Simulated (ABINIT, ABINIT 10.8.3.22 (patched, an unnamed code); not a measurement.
# How the form of the self-energy moves the gap of BeTe (F-43m)

Aim: compare treatments of exchange, screening and correlation for the gap of BeTe (F-43m).

Method: LDA and many-body steps on it, plane waves, in ABINIT 10.8.3.22 (patched build).

The database entry behind the starting cell differs from later determinations by our own check (an axis about 1.5 % short against later determinations), so it need not match the best structure at ambient conditions.

### Step 1. The starting structure

It takes space group F-43m (No. 216, cubic). The conventional cell has a = 5.540 Å, b = 5.540 Å, c = 5.540 Å, α = 90.00°, β = 90.00°, γ = 90.00°. Nearest to Be lie 4 Te at 2.40 Å. Nearest to Te lie 4 Be at 2.40 Å. Farther neighbours and most contacts between anions are not listed.

As a file:

```cif
data_structure
_symmetry_space_group_name_H-M 'F-43m'
_symmetry_Int_Tables_number 216
_cell_length_a 5.5400
_cell_length_b 5.5400
_cell_length_c 5.5400
_cell_angle_alpha 90.000
_cell_angle_beta 90.000
_cell_angle_gamma 90.000
_cell_volume 170.03
loop_
_atom_site_label
_atom_site_type_symbol
_atom_site_symmetry_multiplicity
_atom_site_Wyckoff_symbol
_atom_site_fract_x
_atom_site_fract_y
_atom_site_fract_z
_atom_site_occupancy
Be1 Be 4 a 0.00000 0.00000 0.00000 1
Te1 Te 4 d 0.25000 0.25000 0.75000 1
```

The cell and positions come from the Crystallography Open Database and are kept as given unless a step says otherwise. Spin-orbit coupling is left out unless a step names it.

### Step 2. Empty states on the mesh, 4×4×4 mesh, 85 bands

This step: ABINIT 10.8.3.22 (patched build); DFT, LDA, plane waves, norm-conserving pseudopotentials.

The sums over transitions need many empty states on a uniform mesh; this step solves for them.

Contents of run.abi:

```
acell 3*1.0 Angstrom
rprim 
  0.000000000000 2.770000000000 2.770000000000
  2.770000000000 0.000000000000 2.770000000000
  2.770000000000 2.770000000000 -0.000000000000
ntypat 2
znucl 4 52
natom 2
typat 1 2
xred 
  0.000000000000 0.000000000000 0.000000000000
  0.250000000000 0.250000000000 0.250000000000
pp_dirpath "pseudos"
pseudos "Be.upf, Te.upf"
ecut 38
ngkpt 4 4 4
nshiftk 1
shiftk 0 0 0
kptopt 1
chksymbreak 0
iscf -2
irdden 1
istwfk *1
nband 85
nbdbuf 6
tolwfr 1e-09
nstep 60
prtvol 0
indata_prefix "in"
outdata_prefix "out"
tmpdata_prefix "tmp"
```

Run with:

```bash
$ abinit run.abi > log
```

Numbers of over 12 decimals in the logs are rounded to 6 here.

The log of the run:

```text
.Version 10.8.3.22 of ABINIT. v10.8.2 released Aug 2026.

 Symmetries : space group F-4 3 m (#216); Bravais cF (face-center cubic)
[... echo of the input left out ...]
== DATASET  1 ==================================================================
-   mpi_nproc: 1, omp_nthreads: -1 (-1 if OMP is not activated)

--- !DatasetInfo
iteration_state: {dtset: 1, }
dimensions: {natom: 2, nkpt: 8, mband: 85, nsppol: 1, nspinor: 1, nspden: 1, mpw: 3250, }
cutoff_energies: {ecut:  38.0, pawecutdg:  -1.0, }
[...]
2.26744    2.58686    2.58686    2.58686    2.67384    2.67384    2.68820    2.68820
   2.68820    2.71728    2.82200    2.82200    2.82200    2.97222    3.00948    3.00948
   3.00948    3.05354    3.05354    3.06437    3.17384
 prteigrs : prtvol=0 or 1, do not print more k-points.

== END DATASET(S) ==============================================================
================================================================================

 -outvars: echo values of variables after computation  --------
            nband          85
             nkpt           8
          spgroup         216
 [... the other variables as echoed above ...]

 Calculation completed.
```

The job ended after 50 s (1 MPI rank of Arm Neoverse V2, shared host; peak memory 0.09 GiB).

This step gave:

* gap: 1.775 eV
* k of the valence top: 0, 0, 0
* k of the conduction bottom: 0.5, 0.5, 0
* least direct gap: 3.600 eV
* k points computed: 8
* lowest point of the top converged band, above the valence top: 70.0731 eV

On this mesh the gap is 1.775 eV.

The density comes from a self-consistent run that is not shown.

### Step 3. Screening, 4×4×4 mesh, 38 bands, screening to 114.3 eV

The RPA dielectric matrix is built and inverted for each q.

This step: RPA screening on LDA, plane waves, norm-conserving pseudopotentials.

Edit run.abi of step 2 so:

```diff
@@ -20,10 +20,11 @@
 chksymbreak 0
-iscf -2
-irdden 1
 istwfk *1
-nband 85
-nbdbuf 6
-tolwfr 1e-09
-nstep 60
-prtvol 0
+occopt 1
+irdwfk 1
+optdriver 3
+nband 38
+ecuteps 4.2
+inclvkb 2
+awtr 1
+symchi 1
 indata_prefix "in"
```

Run with:

```bash
$ abinit run.abi > log
```

The log of the run:

```text
.Version 10.8.3.22 of ABINIT. v10.8.2 released Aug 2026.

 Symmetries : space group F-4 3 m (#216); Bravais cF (face-center cubic)
[... echo of the input left out ...]
== DATASET  1 ==================================================================
-   mpi_nproc: 1, omp_nthreads: -1 (-1 if OMP is not activated)

--- !DatasetInfo
iteration_state: {dtset: 1, }
dimensions: {natom: 2, nkpt: 8, mband: 38, nsppol: 1, nspinor: 1, nspden: 1, mpw: 3250, }
cutoff_energies: {ecut:  38.0, pawecutdg:  -1.0, }
electrons: {nelect:   2.00000000E+01, charge:   0.00000000E+00, occopt:   1.00000000E+00, tsmear:   1.00000000E-02, }

 SCREENING: Calculation of the susceptibility and dielectric matrices

 Based on a program developped by R.W. Godby, V. Olevano, G. Onida, and L. Reining.
 Incorporated in ABINIT by V. Olevano, G.-M. Rignanese, and M. Torrent.
.Using double precision arithmetic ; gwpc =  8

[... cell and pseudopotentials left out ...]
--------------------------------------------------------------------------------

 ==== K-mesh for the wavefunctions ====
 Number of points in the irreducible wedge :     8
[... list of points left out ...]
 Together with 24 symmetry operations and time-reversal symmetry
 yields    64 points in the full Brillouin Zone.

 ==== Q-mesh for the screening function ====
 Number of points in the irreducible wedge :     8
[... list of points left out ...]
 Together with 24 symmetry operations and time-reversal symmetry
 yields    64 points in the full Brillouin Zone.

 setmesh: FFT mesh size selected  =    27x   27x   27
          total number of points  =        19683

 vcoul_init : cutoff-mode = AUXILIARY_FUNCTION
 q-points for optical limit:   1
     1)      0.000010    0.000020    0.000030

- screening: taking advantage of time-reversal symmetry
- Maximum band index for partially occupied states nbvw = 10
- Remaining bands to be divided among processors   nbcw = 28
- Number of bands treated by each node ~28

 Number of electrons calculated from density =   20.0000; Expected =   20.0000
 average of density, n =  0.069721
 r_s =    1.5072
 omega_plasma =   25.4705 [eV]

 calculating chi0 at frequencies [eV] :
  1    0.000000E+00    0.000000E+00
  2    0.000000E+00    2.547051E+01

--------------------------------------------------------------------------------
  q-point number  1        q = ( 0.000000, 0.000000, 0.000000) [r.l.u.]
--------------------------------------------------------------------------------
[... chi0 elements left out ...]
 For q-point:  0.000010 0.000020 0.000030
  dielectric constant =   9.2587
  dielectric constant without local fields =  10.5380

  Average fulfillment of the sum rule on Im[epsilon] for q-point    1 :     43.36  [%]
[... wings left out ...]
  q-point number  2        q = ( 0.250000, 0.000000, 0.000000) [r.l.u.]
--------------------------------------------------------------------------------
[... chi0 elements left out ...]
  Average fulfillment of the sum rule on Im[epsilon] for q-point    2 :     60.95  [%]

 [... 6 further q-points ...]
```

The job ended after 14 s (1 MPI rank; peak memory 0.19 GiB).

Numbers from this step:

* ε∞ with local fields, on this mesh, along the program's q direction: 9.259
* the same without local fields: 10.54
* plasma frequency: 25.47 eV
* plane waves in the screening matrix: 113

Local fields lower ε∞ by 12 %. On a Γ-centred mesh this coarse the value itself is usually too large, while a short band sum pulls it down.

### Step 4. G0W0, Godby-Needs plasmon pole

The self-energy is evaluated for the states that the input lists, and the levels follow from it, in one-shot runs by the linearised quasiparticle equation.

This step: G0W0 on LDA, plane waves, norm-conserving pseudopotentials.

Edit run.abi of step 3 so:

```diff
@@ -23,8 +23,17 @@
 irdwfk 1
-optdriver 3
+optdriver 4
 nband 38
+gwcalctyp 0
+ecutsigx 38
+symsigma 1
+nkptgw 2
+kptgw 
+  0.0000000000 0.0000000000 0.0000000000
+  0.5000000000 0.5000000000 0.0000000000
+bdgw 
+  8 13
+  9 12
 ecuteps 4.2
-inclvkb 2
-awtr 1
-symchi 1
+irdscr 1
+ppmodel 1
 indata_prefix "in"
```

Run with:

```bash
$ abinit run.abi > log
```

The log of the run:

```text
.Version 10.8.3.22 of ABINIT. v10.8.2 released Aug 2026.

 Symmetries : space group F-4 3 m (#216); Bravais cF (face-center cubic)
[... echo of the input left out ...]
== DATASET  1 ==================================================================
-   mpi_nproc: 1, omp_nthreads: -1 (-1 if OMP is not activated)

--- !DatasetInfo
iteration_state: {dtset: 1, }
dimensions: {natom: 2, nkpt: 8, mband: 38, nsppol: 1, nspinor: 1, nspden: 1, mpw: 3250, }
cutoff_energies: {ecut:  38.0, pawecutdg:  -1.0, }
electrons: {nelect:   2.00000000E+01, charge:   0.00000000E+00, occopt:   1.00000000E+00, tsmear:   1.00000000E-02, }

 SIGMA: Calculation of the GW corrections

 Based on a program developped by R.W. Godby, V. Olevano, G. Onida, and L. Reining.
 Incorporated in ABINIT by V. Olevano, G.-M. Rignanese, and M. Torrent.
.Using double precision arithmetic ; gwpc =  8

[... cell and pseudopotentials left out ...]
--------------------------------------------------------------------------------

 ==== K-mesh for the wavefunctions ====
 Number of points in the irreducible wedge :     8
[... list of points left out ...]
 Together with 24 symmetry operations and time-reversal symmetry
 yields    64 points in the full Brillouin Zone.

 ==== Q-mesh for screening function ====
 Number of points in the irreducible wedge :     8
[... list of points left out ...]
 Together with 24 symmetry operations and time-reversal symmetry
 yields    64 points in the full Brillouin Zone.

 vcoul_init : cutoff-mode = AUXILIARY_FUNCTION
 q-points for optical limit:   1
     1)      0.000010    0.000020    0.000030
 setmesh: FFT mesh size selected  =    45x   45x   45
          total number of points  =        91125

 Number of electrons calculated from density =   20.0000; Expected =   20.0000
 average of density, n =  0.069721
 r_s =    1.5072
 omega_plasma =   25.4705 [eV]

 === KS Band Gaps ===
  >>>> For spin  1
   Minimum direct gap =   3.6005 [eV], located at k-point      :   0.0000  0.0000  0.0000
   Fundamental gap    =   1.7748 [eV], Top of valence bands at :   0.0000  0.0000  0.0000
                                       Bottom of conduction at :   0.5000  0.5000  0.0000
 SIGMA fundamental parameters:
 PLASMON POLE MODEL  1
 number of plane-waves for SigmaX                 3143
 number of plane-waves for SigmaC and W            113
 number of plane-waves for wavefunctions          3143
 number of bands                                    38
 number of independent spin polarizations            1
 number of spinorial components                      1
 number of k-points in IBZ                           8
 number of q-points in IBZ                           8
 number of symmetry operations                      24
 number of k-points in BZ                           64
 number of q-points in BZ                           64
 number of frequencies for dSigma/dE                 9
 frequency step for dSigma/dE [eV]                0.25
 number of omega for Sigma on real axis              0
 max omega for Sigma on real axis  [eV]           0.00
 zcut for avoiding poles [eV]                     0.10

 EPSILON^-1 parameters (SCR file):
 dimension of the eps^-1 matrix on file            113
 dimension of the eps^-1 matrix used               113
 number of plane-waves for wavefunctions          3143
 number of bands                                    38
 number of q-points in IBZ                           8
 number of frequencies                               2
 number of real frequencies                          1
 number of imag frequencies                          1

 matrix elements of self-energy operator (all in [eV])

 Perturbative Calculation

--- !SelfEnergy_ee
iteration_state: {dtset: 1, }
kpoint     : [   0.000,    0.000,    0.000, ]
spin       : 1
KS_gap     :    3.600
QP_gap     :    5.169
Delta_QP_KS:    1.569
data: !SigmaeeData |
     Band     E0 <VxcDFT>   SigX SigC(E0)      Z dSigC/dE  Sig(E)    E-E0       E
        8   4.477 -12.924 -15.485   1.835   0.808  -0.238 -13.510  -0.586   3.891
        9   4.477 -12.924 -15.485   1.835   0.808  -0.238 -13.510  -0.586   3.891
       10   4.477 -12.924 -15.485   1.835   0.808  -0.238 -13.510  -0.586   3.891
       11   8.077 -10.658  -5.759  -3.679   0.805  -0.242  -9.676   0.983   9.060
       12   8.077 -10.658  -5.759  -3.679   0.805  -0.242  -9.676   0.983   9.060
       13   8.077 -10.658  -5.759  -3.679   0.805  -0.242  -9.676   0.983   9.060

--- !SelfEnergy_ee
iteration_state: {dtset: 1, }
kpoint     : [   0.500,    0.500,    0.000, ]
spin       : 1
KS_gap     :    4.592
QP_gap     :    5.953
Delta_QP_KS:    1.362
data: !SigmaeeData |
     Band     E0 <VxcDFT>   SigX SigC(E0)      Z dSigC/dE  Sig(E)    E-E0       E
        9   1.660 -11.681 -14.969   2.426   0.791  -0.265 -12.363  -0.682   0.979
       10   1.660 -11.681 -14.969   2.426   0.791  -0.265 -12.363  -0.682   0.979
       11   6.252  -9.265  -4.980  -3.454   0.818  -0.222  -8.585   0.680   6.932
       12   7.107  -9.984  -5.491  -3.497   0.812  -0.231  -9.175   0.809   7.916

== END DATASET(S) ==============================================================
================================================================================

 -outvars: echo values of variables after computation  --------
           etotal      0.0000000000E+00
            nband          38
             nkpt           8
          spgroup         216
 [... the other variables as echoed above ...]

 Calculation completed.
```

The job ended after 5.1 s (1 MPI rank; peak memory 0.24 GiB).

This step gave:

| Quantity | Value |
| --- | --- |
| G0W0 gap on the points computed | 3.041 eV |
| starting gap on the mesh | 1.775 eV |
| k of the valence top | 0, 0, 0 |
| k of the conduction bottom | 0.5, 0.5, 0 |
| Z at the valence top | 0.808 |
| Z at the conduction bottom | 0.818 |
| least direct G0W0 gap on the computed points | 5.169 eV |

The gap on the mesh goes from 1.77 eV to 3.04 eV, a correction of +1.27 eV.

### Step 5. G0W0, Hybertsen-Louie plasmon pole

Edit run.abi of step 4 so:

```diff
@@ -37,3 +37,3 @@
 irdscr 1
-ppmodel 1
+ppmodel 2
 indata_prefix "in"
```

Run with:

```bash
$ abinit run.abi > log
```

The log of the run:

```text
.Version 10.8.3.22 of ABINIT. v10.8.2 released Aug 2026.

 Symmetries : space group F-4 3 m (#216); Bravais cF (face-center cubic)
[... echo of the input left out ...]
== DATASET  1 ==================================================================
-   mpi_nproc: 1, omp_nthreads: -1 (-1 if OMP is not activated)

--- !DatasetInfo
iteration_state: {dtset: 1, }
dimensions: {natom: 2, nkpt: 8, mband: 38, nsppol: 1, nspinor: 1, nspden: 1, mpw: 3250, }
cutoff_energies: {ecut:  38.0, pawecutdg:  -1.0, }
electrons: {nelect:   2.00000000E+01, charge:   0.00000000E+00, occopt:   1.00000000E+00, tsmear:   1.00000000E-02, }

 SIGMA: Calculation of the GW corrections

 Based on a program developped by R.W. Godby, V. Olevano, G. Onida, and L. Reining.
 Incorporated in ABINIT by V. Olevano, G.-M. Rignanese, and M. Torrent.
.Using double precision arithmetic ; gwpc =  8

[... cell and pseudopotentials left out ...]
--------------------------------------------------------------------------------

 ==== K-mesh for the wavefunctions ====
 Number of points in the irreducible wedge :     8
[... list of points left out ...]
 Together with 24 symmetry operations and time-reversal symmetry
 yields    64 points in the full Brillouin Zone.

 ==== Q-mesh for screening function ====
 Number of points in the irreducible wedge :     8
[... list of points left out ...]
 Together with 24 symmetry operations and time-reversal symmetry
 yields    64 points in the full Brillouin Zone.

 vcoul_init : cutoff-mode = AUXILIARY_FUNCTION
 q-points for optical limit:   1
     1)      0.000010    0.000020    0.000030
 setmesh: FFT mesh size selected  =    45x   45x   45
          total number of points  =        91125

 Number of electrons calculated from density =   20.0000; Expected =   20.0000
[...]
number of omega for Sigma on real axis              0
 max omega for Sigma on real axis  [eV]           0.00
 zcut for avoiding poles [eV]                     0.10

 EPSILON^-1 parameters (SCR file):
 dimension of the eps^-1 matrix on file            113
 dimension of the eps^-1 matrix used               113
 number of plane-waves for wavefunctions          3143
 number of bands                                    38
 number of q-points in IBZ                           8
 number of frequencies                               2
 number of real frequencies                          1
 number of imag frequencies                          1

 matrix elements of self-energy operator (all in [eV])

 Perturbative Calculation

--- !SelfEnergy_ee
iteration_state: {dtset: 1, }
kpoint     : [   0.000,    0.000,    0.000, ]
spin       : 1
KS_gap     :    3.600
QP_gap     :    5.179
Delta_QP_KS:    1.578
data: !SigmaeeData |
     Band     E0 <VxcDFT>   SigX SigC(E0)      Z dSigC/dE  Sig(E)    E-E0       E
        8   4.477 -12.924 -15.485   1.712   0.859  -0.165 -13.653  -0.729   3.748
        9   4.477 -12.924 -15.485   1.712   0.859  -0.165 -13.653  -0.729   3.748
       10   4.477 -12.924 -15.485   1.712   0.859  -0.165 -13.653  -0.729   3.748
[...]
--- !SelfEnergy_ee
iteration_state: {dtset: 1, }
kpoint     : [   0.500,    0.500,    0.000, ]
spin       : 1
KS_gap     :    4.592
QP_gap     :    6.023
Delta_QP_KS:    1.432
data: !SigmaeeData |
     Band     E0 <VxcDFT>   SigX SigC(E0)      Z dSigC/dE  Sig(E)    E-E0       E
[...]
11   6.252  -9.265  -4.980  -3.736   0.864  -0.158  -8.791   0.475   6.726
       12   7.107  -9.984  -5.491  -3.767   0.860  -0.162  -9.360   0.625   7.731

== END DATASET(S) ==============================================================
================================================================================

 -outvars: echo values of variables after computation  --------
           etotal      0.0000000000E+00
            nband          38
             nkpt           8
          spgroup         216
 [... the other variables as echoed above ...]

 Calculation completed.
```

Elapsed: 5.4 s, on 1 MPI rank; peak memory 0.24 GiB.

This step gave:

| Item | Value |
| --- | --- |
| G0W0 gap on the points computed | 2.978 eV |
| starting gap on the mesh | 1.775 eV |
| k of the valence top | 0, 0, 0 |
| k of the conduction bottom | 0.5, 0.5, 0 |
| Z at the valence top | 0.859 |
| Z at the conduction bottom | 0.864 |
| least direct G0W0 gap on the computed points | 5.179 eV |

Against G0W0 in ABINIT (4×4×4 mesh, 38 bands, screening to 114.3 eV, Godby-Needs plasmon pole), the gap moves by −0.063 eV.

### Step 6. G0W0, Engel-Farid plasmon pole

Edit run.abi of step 5 so:

```diff
@@ -37,3 +37,3 @@
 irdscr 1
-ppmodel 2
+ppmodel 4
 indata_prefix "in"
```

Run with:

```bash
$ abinit run.abi > log
```

The log of the run:

```text
.Version 10.8.3.22 of ABINIT. v10.8.2 released Aug 2026.

 Symmetries : space group F-4 3 m (#216); Bravais cF (face-center cubic)
[... echo of the input left out ...]
== DATASET  1 ==================================================================
-   mpi_nproc: 1, omp_nthreads: -1 (-1 if OMP is not activated)

--- !DatasetInfo
iteration_state: {dtset: 1, }
dimensions: {natom: 2, nkpt: 8, mband: 38, nsppol: 1, nspinor: 1, nspden: 1, mpw: 3250, }
cutoff_energies: {ecut:  38.0, pawecutdg:  -1.0, }
[...]
Band     E0 <VxcDFT>   SigX SigC(E0)      Z dSigC/dE  Sig(E)    E-E0       E
[...]
11   6.252  -9.265  -4.980  -3.566   0.830  -0.205  -8.668   0.597   6.849
       12   7.107  -9.984  -5.491  -3.599   0.825  -0.213  -9.247   0.738   7.844

== END DATASET(S) ==============================================================
================================================================================

 -outvars: echo values of variables after computation  --------
           etotal      0.0000000000E+00
            nband          38
             nkpt           8
          spgroup         216
 [... the other variables as echoed above ...]

 Calculation completed.
```

Elapsed: 3.8 s, on 1 MPI rank; peak memory 0.24 GiB.

Numbers from this step:

```
G0W0 gap on the points computed              : 3.051 eV
starting gap on the mesh                     : 1.775 eV
k of the valence top                         : 0, 0, 0
k of the conduction bottom                   : 0.5, 0.5, 0
least direct G0W0 gap on the computed points : 5.212 eV
```

Against G0W0 in ABINIT (4×4×4 mesh, 38 bands, screening to 114.3 eV, Godby-Needs plasmon pole), the gap moves by +0.010 eV.

[end of part 1 of 2]

[Paths, hosts, dates, memory and timing lines, banners, echoed tables and standing remarks are left out of the program output.]

[Logs are printed without paths, hosts, clocks, repeated set-up lines and the standing remarks that a program may print on its own settings, such as how far it seeks lower states.]

[Runs of the session that timed out or met a known fault of the program may be left out.]

[Hosts, paths, dates, database ids (printed as entryN), source tags and the programs' standing remarks are cut or masked in the printed files.]

[G0W0 gaps are taken among the corrected bands and points alone; a level outside them can change the order at an edge.]

[Where the unnamed code stands beside ABINIT at settings called matched, ABINIT's density can come from a denser mesh and the files from another edition; pairs whose starting gaps differed by over 0.03 eV were left out, so agreement reads better than it is.]
